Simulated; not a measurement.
# From PBE to G0W0: FeS2 (Marcasite), part 2 of 2

Aim: the quasiparticle gap of FeS2 (Marcasite), starting from PBE.

PBE, then G0W0 on it, plane waves, PAW. Known limits of the many-body steps: finite bands, screening cutoff and k mesh; no spin-orbit coupling in G0W0; no spin polarisation.

So far. Step 2 (Bands along the symmetry lines): Over mesh and path the gap is 0.822 eV, from k = (0.400, 0.000, 0.000) to k = (0.000, 0.500, 0.500). The least direct gap found is 1.194 eV, at k = (0.000, 0.500, 0.350). On the 6×4×8 mesh alone the same run gives 0.892 eV, so that mesh misses an edge of PBE: 0.892 − 0.822 = +0.070 eV.

The database entry behind the starting cell differs from later determinations by our own check (an axis about 0.6 % short against later determinations), so it need not match the best structure at ambient conditions.

In doubt: one-shot GW on d or f shells is unsure (step 3), so the values of those runs are not to be relied on; masses and optical values from hybrid runs of this build are listed as unsure (in some of the runs), which bears on the screening that GW takes from such a start.

## (3) One-shot GW

G0W0 replaces the xc potential by a self-energy built once from the orbitals of the start. Levels are corrected in the window of bands that the input names, at points of the mesh.

This step: G0W0 on PBE, plane waves, PAW.

Contents of input.yaml:

```yaml
crystal:
  lattice:
    - [4.44, 0.0, 0.0]
    - [0.0, 5.39, 0.0]
    - [0.0, 0.0, 3.37]
  atoms:
    - { symbol: Fe, position: [0.0, 0.0, 0.0] }
    - { symbol: Fe, position: [0.5, 0.5, 0.5] }
    - { symbol: S, position: [0.203, 0.375, 0.0] }
    - { symbol: S, position: [0.297, 0.875, 0.5] }
    - { symbol: S, position: [0.797, 0.625, 0.0] }
    - { symbol: S, position: [0.703, 0.125, 0.5] }
kpoints:
  mp_grid: { grid: [4, 4, 6] }
hamiltonian:
  xc: pbe
scf:
  occupations: { method: fixed }
gw:
  n_empty_bands: 638
  ecut_chi: 230.0
  qp_bands: [v2, c2]
  qp_kpoints: band_edges
  screening: { model: contour_deformation }
```

Launch:

```console
> dft run input.yaml --threads 3 --pin off --max-ram 92160MiB --backend cuda --events-out ev --progress --plain --runs-dir out --devices 1 --max-vram 13GiB  # rebuilt from the run's record
```

Numbers of over 12 decimals in the logs are rounded to 6 here.

What it wrote:

```text
GPUs: using 1 of 1 available (devices: 1).
[...]
GPU FFT provider: cuFFT
GPU libraries: cuBLAS 13.8.2, cuFFT 12.4.0, cuSOLVER 12.3.4
Crystal: 6 atoms, lattice volume = 80.649 Å³
Basis set: ecut = 420 eV, 1587 PW (Γ)
Bands: 34, of which v1, the nominal top of the filled ones, is band 28 counted from 1 (27 counted from 0)
Symmetry: 8 space group operations
[...]
k-points: 36 of 96
[...]
GPU buffer pool allocated for 28800 grid points (all kernels)
[...]
SCF iter   1: F=—  HF=-12572.409797 eV  |F-HF|=—  |Δ(HF+E_count)|=         —  Δρ=6.45e-3  dr2=1.04e-2  ethr=1.77e-3  ⟨swp⟩=4.8  Hψ=4321  notcnv=0  defer=128
[...]
SCF iter   8: F=-12572.406129 eV  HF=-12572.406129 eV  |F-HF|=9.23e-9  |Δ(HF+E_count)|=   4.02e-9  Δρ=4.46e-6  dr2=1.49e-8  ethr=1.79e-10  ⟨swp⟩=7.9  Hψ=3937  notcnv=0
SCF 1 converged in 8 iterations: F = -12572.406129 eV  dr2 = 1.49e-8
[...]
NSCF: frozen V_eff on 36 k-points
the band table was solved once the SCF had ended and its energy, with any forces and stress, was formed, with the checks that follow a solve (4850 applications of the Hamiltonian). They found nothing against the state; the energy, forces and stress were not computed again (output.eigenvalues in the input reference)
[...]
G₀W₀ screening: q 1/36
[... further progress lines ...]
SCF converged after 8 iterations
Free energy (F): -12572.406129 eV
[...]
Internal energy: -12572.406129 eV  (E = F + TS)
E sigma→0 (E₀):  -12572.406129 eV
Fermi energy:    12.659727 eV
[...]
--- Band table (eV; the first three rows and the last of 36) ---
  k-point 0: bands = [... 24 lower, 11.7078, 11.8915, 11.9306, 12.1993, 13.8618, 14.1352, 15.3847, 15.7995, ... 2 higher]
  k-point 1: bands = [... 24 lower, 11.6823, 11.7833, 12.4393, 12.5041, 14.1671, 14.2248, 14.9238, 15.4604, ... 2 higher]
  k-point 2: bands = [... 24 lower, 11.6257, 11.7964, 12.4634, 12.5998, 14.0352, 14.3427, 14.4276, 14.8209, ... 2 higher]
  k-point 35: bands = [... 24 lower, 12.0629, 12.0629, 12.3421, 12.3421, 14.2805, 14.2805, 14.8174, 14.8174, ... 2 higher]
--- G₀W₀: contour deformation, 8 samples at zero and on the imaginary axis and 1 off it, 96 q-points, 638 empty bands' worth ---
  eigenvalues of the whole cell's RPA ε∞ on this k-mesh (on a slab, of 1 + 4πα/V) = 18.0035, 19.9155, 20.7581; static W/v taken at q = 0 is 0.050973
  gw.qp_kpoints: band_edges: 36 of 36 stored k-points solved, in 2 passes; an edge of the gap read off the rows below is read off those points alone
    ik  band        ε_KS         Σx   Σc(E_QP)       V_xc       Z   E_QP_lin       E_QP  E_QP is
     0    27     11.9306   -33.6066     4.9059   -29.2777  0.6286    12.4957    12.5076  root
     0    28     12.1993   -30.6801     2.7660   -28.4459  0.6536    12.7242    12.7311  root
     0    29     13.8618   -11.9456    -3.8425   -15.7138  0.7524    13.7876    13.7875  root
     0    30     14.1352   -25.5928    -3.9600   -30.2448  0.6637    14.8405    14.8273  root
     1    27     12.4393   -31.9697     4.1448   -28.2910  0.6537    12.8998    12.9053  root
     1    28     12.5041   -31.2942     4.6304   -27.0025  0.6610    12.8397    12.8429  root
     1    29     14.1671   -17.6996    -3.0378   -20.9699  0.7159    14.4006    14.3996  root
     1    30     14.2248   -24.5810    -4.3818   -29.6184  0.6650    14.8937    14.8805  root
     2    27     12.4634   -34.2028     5.4255   -29.2789  0.6431    12.9576    12.9650  root
     2    28     12.5998   -34.9310     6.0286   -29.3820  0.6442    13.0724    13.0793  root
     2    29     14.0352   -23.4721    -4.4186   -28.5235  0.6708    14.6797    14.6680  root
     2    30     14.3427   -23.4510    -4.4944   -28.5428  0.6687    14.9515    14.9402  root
     3    27     12.2969   -35.6096     6.3296   -29.8267  0.6276    12.8327    12.8437  root
     3    28     12.2969   -35.6096     6.3296   -29.8267  0.6276    12.8327    12.8437  root
     3    29     14.2049   -22.2605    -5.5565   -28.4361  0.6657    14.8386    14.8240  root
     3    30     14.2049   -22.2605    -5.5565   -28.4361  0.6657    14.8386    14.8240  root
     4    27     12.0904   -33.2598     4.7452   -29.0570  0.6373    12.6237    12.6329  root
     4    28     12.1942   -29.2459     3.7586   -25.7838  0.6665    12.4882    12.4906  root
     4    29     13.7870   -14.8199    -3.4496   -18.3756  0.7360    13.8933    13.8931  root
     4    30     13.9693   -24.1956    -3.7970   -28.6300  0.6752    14.6155    14.6066  root
     5    27     12.3231   -31.5990     4.9494   -27.0253  0.6528    12.6943    12.6988  root
     5    28     12.5322   -30.8560     4.3158   -26.8766  0.6641    12.8656    12.8686  root
     5    29     14.0996   -22.5503    -4.4608   -27.5988  0.6785    14.6963    14.6874  root
     5    30     14.2735   -16.2432    -3.4317   -19.8560  0.7213    14.4553    14.4546  root
     6    27     12.3858   -34.4830     5.8382   -29.1387  0.6385    12.8716    12.8797  root
     6    28     12.5671   -34.6413     5.9618   -29.1495  0.6441    13.0304    13.0371  root
     6    29     13.9753   -23.1218    -4.5665   -28.3139  0.6724    14.6119    14.6009  root
     6    30     14.0061   -21.2453    -5.3957   -27.2192  0.6799    14.5941    14.5844  root
     7    27     12.3132   -35.8613     6.4386   -29.9735  0.6271    12.8528    12.8640  root
     7    28     12.3132   -35.8613     6.4386   -29.9735  0.6271    12.8528    12.8640  root
     7    29     13.8196   -23.6994    -4.9545   -29.3401  0.6685    14.5182    14.5058  root
     7    30     13.8196   -23.6994    -4.9545   -29.3401  0.6685    14.5182    14.5058  root
     8    27     12.3708   -32.0927     4.3725   -28.1665  0.6540    12.8119    12.8171  root
     8    28     12.3708   -32.0927     4.3725   -28.1665  0.6540    12.8119    12.8171  root
     8    29     13.8313   -20.1210    -3.3924   -23.9378  0.7033    14.2584    14.2556  root
     8    30     13.8313   -20.1210    -3.3924   -23.9378  0.7033    14.2584    14.2556  root
     9    27     12.6107   -31.8119     4.7571   -27.4159  0.6622    12.9684    12.9718  root
     9    28     12.6107   -31.8119     4.7571   -27.4159  0.6622    12.9684    12.9718  root
     9    29     14.2362   -18.1828    -4.3334   -22.8765  0.7036    14.5997    14.5965  root
     9    30     14.2362   -18.1828    -4.3334   -22.8765  0.7036    14.5997    14.5965  root
[...]
33    27     12.0350   -31.5356     4.8046   -27.1352  0.6425    12.4329    12.4392  root
    33    28     12.0350   -31.5356     4.8046   -27.1352  0.6425    12.4329    12.4392  root
    33    29     14.2902   -22.7509    -3.9055   -27.1996  0.6789    14.8416    14.8334  root
    33    30     14.2902   -22.7509    -3.9055   -27.1996  0.6789    14.8416    14.8334  root
    34    27     12.2285   -34.4178     5.8700   -29.0579  0.6321    12.7292    12.7387  root
    34    28     12.2285   -34.4178     5.8700   -29.0579  0.6321    12.7292    12.7387  root
    34    29     14.3693   -19.4155    -3.8319   -23.6325  0.6969    14.7581    14.7543  root
    34    30     14.3693   -19.4155    -3.8319   -23.6325  0.6969    14.7581    14.7543  root
    35    27     12.3421   -36.1693     6.5625   -30.1644  0.6271    12.8885    12.8996  root
    35    28     12.3421   -36.1693     6.5625   -30.1644  0.6271    12.8885    12.8996  root
    35    29     14.2805   -15.4721    -3.7685   -19.4299  0.7245    14.4704    14.4698  root
    35    30     14.2805   -15.4721    -3.7685   -19.4299  0.7245    14.4704    14.4698  root
```

Elapsed: 3.3 min, on 1 × NVIDIA H100 80GB HBM3 (shared by 6 runs) with 3 threads of AMD EPYC 7R13 (Zen 3), shared host; peak memory 4.2 GiB; 6.5 min of CPU time.

This step gave:

| Item | Value |
| --- | --- |
| bands summed | 666 |
| RPA ε∞ on this mesh (eigenvalues) | 18.00, 19.92, 20.76 |
| plane waves in the screening matrix | 631 |
| q-points in the mesh | 96 |
| G0W0 gap over the corrected points | 0.7082 eV |
| k of the valence top | 0, 0, 0.3333 |
| k of the conduction bottom | 0, 0, 0 |
| starting gap on the mesh | 0.9165 eV |
| Z at the valence top | 0.6442 |
| Z at the conduction bottom | 0.7524 |
| least direct G0W0 gap over the corrected points | 1.056 eV |

Over all 36 irreducible mesh points the G0W0 gap is 0.708 eV, from k = (0.000, 0.000, 0.333) to k = Γ. The PBE gap of this run on the mesh is 0.916 eV. Other states bound it: the two that bound the G0W0 gap lie 1.262 eV apart in PBE, so state for state the correction is 0.708 − 1.262 = −0.554 eV, while gap against gap it is 0.708 − 0.916 = −0.208 eV. The start of this run differs from the step before in mesh (6×4×8 and 4×4×6).

Labels follow the order of the start: v1 is the top filled band, c1 the lowest empty one; levels that stay degenerate share a row, the window can cut a multiplet, doubted levels are not marked in this list, bands outside the window were not corrected, and the list may be a part of the corrected levels. The levels before and after the correction (eV, zero at the valence-band top of each column):

```
           conduction bottom  valence top
Kohn-Sham               0.92         0.00
     G0W0               0.71         0.00
```

```
                    level  occupation  energy (eV)
Kohn-Sham            Γ v2           2       -0.729
Kohn-Sham            Γ v1           2       -0.460
Kohn-Sham            Γ c1           0        1.202
Kohn-Sham            Γ c2           0        1.476
Kohn-Sham  (0 0 0.333) v2           2       -0.196
Kohn-Sham  (0 0 0.333) v1           2       -0.060
Kohn-Sham  (0 0 0.333) c1           0        1.376
Kohn-Sham  (0 0 0.333) c2           0        1.683
     G0W0            Γ v2           2       -0.572
     G0W0            Γ v1           2       -0.348
     G0W0            Γ c1           0        0.708
     G0W0            Γ c2           0        1.748
     G0W0  (0 0 0.333) v2           2       -0.114
     G0W0  (0 0 0.333) v1           2        0.000
     G0W0  (0 0 0.333) c1           0        1.589
     G0W0  (0 0 0.333) c2           0        1.861
```

The parts of the quasiparticle energy for the two states that bound the G0W0 gap, in eV on the run's own scale (QP = start + Σx + Σc − Vxc, with Σc at the quasiparticle energy):

```
             edge                      k  band   start       Σx      Σc      Vxc      Z      QP
      valence top  (0.000, 0.000, 0.333)    28  12.600  −34.931   6.029  −29.382  0.644  13.079
conduction bottom                      Γ    29  13.862  −11.946  −3.842  −15.714  0.752  13.787
```

## (4) Side by side

Each gap is the least one over the points named; times are wall times on shared hosts, not benchmarks. A G0W0 time includes the run's own self-consistent start. Rows marked * are further runs, not shown as steps, whose inputs differ from the G0W0 step on the same start in the columns given; solver thresholds can differ too.

```
    level   mesh       files, cutoff    bands summed, screening                          points  gap (eV)            valence top      conduction bottom  least direct gap (eV)     time
      PBE  6×4×8  soft_2 PAW, 420 eV                          -                   mesh and path     0.822  (0.400, 0.000, 0.000)  (0.000, 0.500, 0.500)                  1.194    9.8 s
G0W0@PBE*  4×4×6  soft_2 PAW, 420 eV                 132, 69 eV  all 36 irreducible mesh points     0.981  (0.250, 0.000, 0.167)                      Γ                  1.202     27 s
G0W0@PBE*  4×4×6  soft_2 PAW, 420 eV                324, 138 eV  all 36 irreducible mesh points     0.763  (0.000, 0.000, 0.333)                      Γ                  1.103     58 s
 G0W0@PBE  4×4×6  soft_2 PAW, 420 eV                666, 230 eV  all 36 irreducible mesh points     0.708  (0.000, 0.000, 0.333)                      Γ                  1.056  3.3 min
G0W0@PBE*  4×2×4  soft_2 PAW, 420 eV                324, 138 eV  all 18 irreducible mesh points     0.749  (0.250, 0.000, 0.250)                      Γ                  1.120     25 s
G0W0@PBE*  4×4×6  soft_2 PAW, 420 eV  666, 230 eV, plasmon pole  all 36 irreducible mesh points     0.540  (0.000, 0.000, 0.333)                      Γ                  0.925  3.5 min
```

## (5) Summary of results

```json
{"PBE gap over mesh and path": "0.822 eV, from k = (0.400, 0.000, 0.000) to k = (0.000, 0.500, 0.500)", "G0W0@PBE gap over all 36 irreducible mesh points": "0.708 eV, from k = (0.000, 0.000, 0.333) to k = Γ", "GW settings": "4×4×6 mesh, 638 empty bands, screening to 230 eV", "known limits": "finite bands, screening cutoff and k mesh; no spin-orbit coupling in G0W0; no spin polarisation"}
```

In words: Over all 36 irreducible mesh points the G0W0 gap is 0.708 eV, from k = (0.000, 0.000, 0.333) to k = Γ. The PBE gap of this run on the mesh is 0.916 eV. Other states bound it: the two that bound the G0W0 gap lie 1.262 eV apart in PBE, so state for state the correction is 0.708 − 1.262 = −0.554 eV, while gap against gap it is 0.708 − 0.916 = −0.208 eV. The valence state moves by 13.079 − 12.600 = +0.479 eV and the conduction state by 13.787 − 13.862 = −0.075 eV, on the run's own scale; how far single levels stand from their limit in bands is not shown. Over mesh and path, PBE puts the valence top at k = (0.400, 0.000, 0.000), where no G0W0 correction was computed. The G0W0 gap over the whole zone is therefore not known from this run; at its settings it can only be equal to or under the 0.708 eV found, and no correction is carried over from another point. For the start itself the gap is 0.822 eV over mesh and path and 0.916 eV on the mesh of the G0W0 run, in runs that differ in mesh (6×4×8 and 4×4×6). From 132 bands and 69 eV to 666 bands and 230 eV the gap moves by 0.708 − 0.981 = −0.273 eV (rung by rung 0.981, 0.763, 0.708 eV); bands and screening cutoff rise together, so their parts are not told apart. The states that bound the gap change along the series, so no limit is drawn and it is not known. With the 4×2×4 mesh in place of the 4×4×6 mesh and all else as in the G0W0@PBE row with 324 bands, the gap differs by 0.749 − 0.763 = −0.014 eV, and that of the start by 0.899 − 0.916 = −0.017 eV; an edge lies at another k point, so this need not be the shift of one pair of states. With the plasmon pole model in place of the contour deformation model and all else as in the G0W0@PBE row with 666 bands, the gap differs by 0.540 − 0.708 = −0.168 eV. G0W0 on other starts in this series, not shown as steps and not all at these settings: 1.562 eV on HSE06 (4×4×6, soft_2 PAW, 666 bands, 230 eV) and 0.655 eV on LDA (4×4×6, soft_2 PAW, 666 bands, 230 eV). The G0W0 runs are scalar-relativistic. The runs have no spin polarisation, and the cell holds Fe; whether a magnetic state lies lower is not shown here. Where d states form a band edge, one-shot GW is known to depend on its start; the orbital character of the edges was not analysed here. G0W0@PBE runs of this series with other atomic data on the same mesh, not shown as steps, give 0.867 eV (hard PAW, 844 eV, 974 bands, screening to 299 eV); where bands and cutoffs differ too, the part of the files is not isolated.

[Paths, hosts, dates, memory and timing lines, banners, echoed tables and standing remarks are left out of the program output.]

[Logs are printed without paths, hosts, clocks, repeated set-up lines and the standing remarks that a program may print on its own settings, such as how far it seeks lower states.]

[Runs of the session that timed out or met a known fault of the program may be left out.]

[Cells called generated may have been cut or substituted from an entry of the Crystallography Open Database or the Materials Project.]

[Hosts, paths, dates, database ids (printed as entryN), source tags and the programs' standing remarks are cut or masked in the printed files.]

[Where an RPA ε∞ is given, it is that of the G0W0 mesh and is not shown converged in it. Names of k-points follow the symmetry that the program found, which can be lower than the space group named. Band edges on a path are those of the sampled points; other points can move an edge, and change direct to indirect where valleys lie close.]

[Hybrid gaps are those of their k-mesh and are not shown converged in it.]
